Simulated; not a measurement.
# BaTe: what the settings do to the optical spectrum, part 2 of 2

Aim: to see which settings the spectrum of BaTe depends on, and what each costs. The cell comes from an older database entry, whose edges can differ from later determinations, mostly by under a per cent.

DFT, PBE, plane-wave PAW, default files, scalar-relativistic, independent-particle optical response without local fields.

So far, electronic dielectric constant ε∞, mean over x, y and z (by symmetry where fewer were run): step 2 (spectrum) 6.99.

The database entry behind the starting cell differs from later determinations by our own check (about 2.5 % short), so it need not match the best structure at ambient conditions.

In doubt: masses and optical values from hybrid runs of this build are listed as unsure, which bears on optical spectra.

## Step 6: Functional r2SCAN

r2SCAN is a meta-GGA; through the kinetic-energy density it tends to open gaps somewhat over a GGA.

This step: DFT, r2SCAN, plane-wave PAW, default files, scalar-relativistic, independent-particle optical response without local fields.

Input file input.yaml:

```yaml
crystal:
  lattice:
    - [0.0, 3.41, 3.41]
    - [3.41, 0.0, 3.41]
    - [3.41, 3.41, 0.0]
  atoms:
    - { symbol: Ba, position: [0.0, 0.0, 0.0] }
    - { symbol: Te, position: [0.5, 0.5, 0.5] }
kpoints:
  mp_grid: { grid: [6, 6, 6] }
scf:
  occupations: { method: fixed }
hamiltonian:
  xc: r2scan
  pseudopotentials: { kind: paw }
output:
  optics:
    e_range: [0, 20]
    de: 0.05
    sigma: 0.15
    nscf_kmesh: { grid: [8, 8, 8] }
    bands: { spectra_wanted_up_to: 20 }
```

On the command line:

```bash
$ dft run input.yaml --threads 4 --pin off --max-ram 8192MiB --backend cpu --events-out ev --progress --plain --runs-dir out
```

Numbers of over 12 decimals in the logs are rounded to 6 here.

What it wrote:

```text
[...]
Crystal: 2 atoms, lattice volume = 79.304 Å³
Basis set: ecut = 500 eV, 1989 PW (Γ), exchange–correlation on 144×144×144 points (64 copies of the dense FFT grid, shifted against one another)
Bands: 17, of which v1, the nominal top of the filled ones, is band 13 counted from 1 (12 counted from 0)
[...]
k-points: 16 of 216
[...]
SCF 1 converged in 8 iterations: F = -12963.424170 eV  dr2 = 4.56e-13
[...]
SCF converged after 8 iterations
Free energy (F): -12963.424170 eV
[...]
Fermi energy:    7.018252 eV
[...]
(head of the table of spectra)
# eps_inf(xx yy zz) = 6.039754 6.039754 6.039754
# eps_inf_bands = all
# eps_inf_summed_bands(xx yy zz) = 6.008397 6.008397 6.008397
# eps_inf_completed(xx yy zz) = 6.039754 6.039754 6.039754
# k_sum = mesh_cells
# eps2_relative_error = 0.0011
# eps_inf_relative_error = 0.0037
# f_sum_n_eff(xx yy zz) = 21.113426 21.113426 21.113426 of n_electrons = 26.000000
# f_sum_n_eff_momentum_only(xx yy zz) = 13.587109 13.587109 13.587109
# n_bands = 52
# n_bands_set_by = photon_energy
# valid_up_to_ev = 26.988928
# evaluated_top_ev = 66.350000
# all_electron_strengths = true
# band_completion = completed
# lanczos_steps = 7
# wanted_up_to_ev = 20.000000
# change_inside_cells = 0.0002 (estimated)
```

Run time: 9.3 s. Hardware: 4 threads of Intel Xeon 6975P-C (Granite Rapids), shared host; peak memory 1.1 GiB.

Read-outs, printed or worked out from the files:

- electronic dielectric constant ε∞, mean over x, y and z (by symmetry where fewer were run): 6.040
- absorption onset, first axis (α over 10⁴ cm⁻¹, or the direct gap if that lies higher): 2.125 eV
- main peak of Im epsilon, first axis: 5.624 eV
- photocurrent from vertical transitions in a film 500 nm thick on a perfect mirror (two passes), AM1.5G, no front reflection, all carriers collected: 11.93 mA/cm²
- least direct gap on the mesh: 2.125 eV
- spectra valid up to: 26.99 eV
- program's estimate of the k-sum error in Im epsilon: 0.11 %
- electrons in the f-sum: 21.11

The runs together. The Im ε by photon energy; read off at these points:

```
photon energy (eV)  base run  functional r2SCAN
              1.00         0                  0
              1.50   0.00574                  0
              2.00      2.54              0.122
              2.50      3.70               2.58
              3.00      4.56               3.33
              3.50      4.84               3.98
              4.00      6.93               3.77
              4.50      7.98               6.00
              5.00      9.27               7.09
              5.15      9.40               7.43
              5.50      8.58               8.25
              5.60      8.40               8.35
              6.00      8.38               7.57
              6.50      6.83               7.82
              7.00      4.88               6.46
              7.50      2.62               5.10
              8.00      1.80               2.74
              8.50      1.93               1.98
              9.00      1.49               1.89
              9.50      1.17               1.82
             10.00     0.643               1.31
             10.50     0.432              0.886
             11.00     0.912              0.422
             11.20      1.59              0.430
             11.50     0.964              0.456
             12.00     0.749               1.51
             12.50      1.14              0.749
             13.00     0.842                1.3
             13.50      1.07              0.792
             14.00      1.03              0.858
             14.50      1.25               1.04
             15.00      1.19               1.16
             15.50      1.25               1.13
             16.00      1.50               1.12
             16.50      1.88               1.29
             17.00      2.50               1.49
             17.25      2.61               1.68
             17.50      2.59               1.92
             18.00      2.06               2.44
             18.30     1.000               2.55
             18.50     0.565               2.51
             19.00     0.459               1.88
             19.50     0.613              0.514
             20.00     0.777              0.465
```

ε∞ goes from 6.99 to 6.04, the least direct gap goes from 1.77 to 2.13 eV, the onset goes from 1.77 to 2.13 eV and the main peak goes from 5.15 to 5.62 eV, at 1.6 times the base run's time.

## Step 7: Static response with local fields, r2SCAN

Perturbation theory gives the static response with local fields and the functional's kernel, and it needs no empty bands.

This step: DFT, r2SCAN, plane-wave PAW, default files, scalar-relativistic, static field response by perturbation theory with local fields.

input.yaml, the sections that differ from step 6:

```yaml
dielectric: {}
# crystal, kpoints, scf, hamiltonian: as in step 6
# output: removed
```

What it wrote:

```text
[...]
Crystal: 2 atoms, lattice volume = 79.304 Å³
Basis set: ecut = 500 eV, 1989 PW (Γ), exchange–correlation on 144×144×144 points (64 copies of the dense FFT grid, shifted against one another)
Bands: 17, of which v1, the nominal top of the filled ones, is band 13 counted from 1 (12 counted from 0)
[...]
k-points: 30 of 216 (irreducible under 8 space group operations, time reversal used)
[...]
SCF 1 converged in 8 iterations: F = -12963.424170 eV  dr2 = 5.42e-13
[...]
DFPT response loops at Γ: preconditioner auto → none (the input reference at scf.mixing.eps_inf says where Resta's filter doesn't serve); β = 0.50; Broyden in place of MSR1
[...]
Bands: 14, of which v1, the nominal top of the filled ones, is band 13 counted from 1 (12 counted from 0)
k-points: 28 of 216 (irreducible under 12 space group operations)
[...]
SCF 1 converged in 3 iterations: F = -12963.420668 eV  dr2 = 2.33e-8
[...]
SCF converged after 8 iterations
Free energy (F): -12963.424170 eV
[...]
Fermi energy:    7.018252 eV
[...]
ε∞ (high-frequency dielectric tensor):
[...]
solved inside a basis spanned on kpoints, on 6×6×6 k-points, its susceptibility summed on 10×10×10: ε∞ is read to err by 1.7e-2, Z* by 1.7e-2 e (field_mesh: kpoints solves on kpoints); Z* is corrected for what the basis lacks
```

Wall time 17 s (4 threads); peak memory 1.2 GiB; 60 s of CPU time.

This step gave:

| Property | Result |
| --- | --- |
| electronic dielectric constant ε∞, mean over x, y and z (by symmetry where fewer were run) | 5.713 |

ε∞ with local fields:

```
5.71 0.00 0.00
0.00 5.71 0.00
0.00 0.00 5.71
```

Diagonal elements. Born, by row:

```
atom  Z*xx (e)  Z*yy (e)  Z*zz (e)
 Ba1     2.524     2.524     2.524
 Te2    -2.524    -2.524    -2.524
```

The ε∞ with local fields is isotropic, 5.71.

## Step 8: The ladder

Missteps, static runs and runs along another axis are left out of this table.

Times are for 4 threads of Intel Xeon 6975P-C (Granite Rapids), shared host. Results by setting:

```
no.                                                        run  electronic dielectric constant ε∞, mean over x, y and z (by symmetry where fewer were run)  least direct gap on the mesh (eV)    time  memory (GiB)
  1                                                   spectrum                                                                                       6.988                              1.769   5.9 s          0.92
  2  base functional on a coarse mesh, 6×6×6 (k not converged)                                                                                       6.906                              1.763  0.98 s          0.47
  3                             hybrid HSE06 (k not converged)                                                                                       5.474                              2.499   2 min           1.3
  4                                             functional LDA                                                                                       7.317                              1.656   5.9 s          0.93
  5                                          functional r2SCAN                                                                                       6.040                              2.125   9.3 s           1.1
```

## Step 9: Summary of results

| Property | Result |
| --- | --- |
| electronic dielectric constant ε∞, mean over x, y and z (by symmetry where fewer were run) (independent particles) | 6.99 |
| absorption onset, first axis (α over 10⁴ cm⁻¹, or the direct gap if that lies higher) | 1.77 eV |
| main peak of Im epsilon, first axis | 5.15 eV |
| photocurrent from vertical transitions in a film 500 nm thick on a perfect mirror (two passes), AM1.5G, no front reflection, all carriers collected | 20.4 mA/cm² |
| electronic dielectric constant ε∞, mean over x, y and z (by symmetry where fewer were run) (static response with local fields, r2SCAN) | 5.71 |

In words: ε∞ moves most in “hybrid HSE06, against base functional on a coarse mesh, 6×6×6” (-21 %), “functional r2SCAN” (-14 %) and “functional LDA” (+5 %). Lines 0.15 eV wide carry a tail of absorption under the direct gap, past the threshold already at 1.70 eV. Across the runs of step 8 the electronic dielectric constant ε∞, mean over x, y and z (by symmetry where fewer were run) runs from 5.47 (hybrid HSE06 (k not converged)) to 7.32 (functional LDA), while the wall time spans a factor of 120. In the base spectrum excitons and phonon-assisted transitions are missing, and so are local fields; PBE gaps are as a rule too small, which pulls the onset down and ε∞ up. In the base run ε includes the program's bounded estimate of what the bands above those summed add. Spin-orbit coupling is left out although heavy atoms are present.

[Logs are printed without paths, hosts, clocks, repeated set-up lines and the standing remarks that a program may print on its own settings, such as how far it seeks lower states.]

[Hosts, paths, dates, database ids (printed as entryN), source tags and the programs' standing remarks are cut or masked in the printed files.]
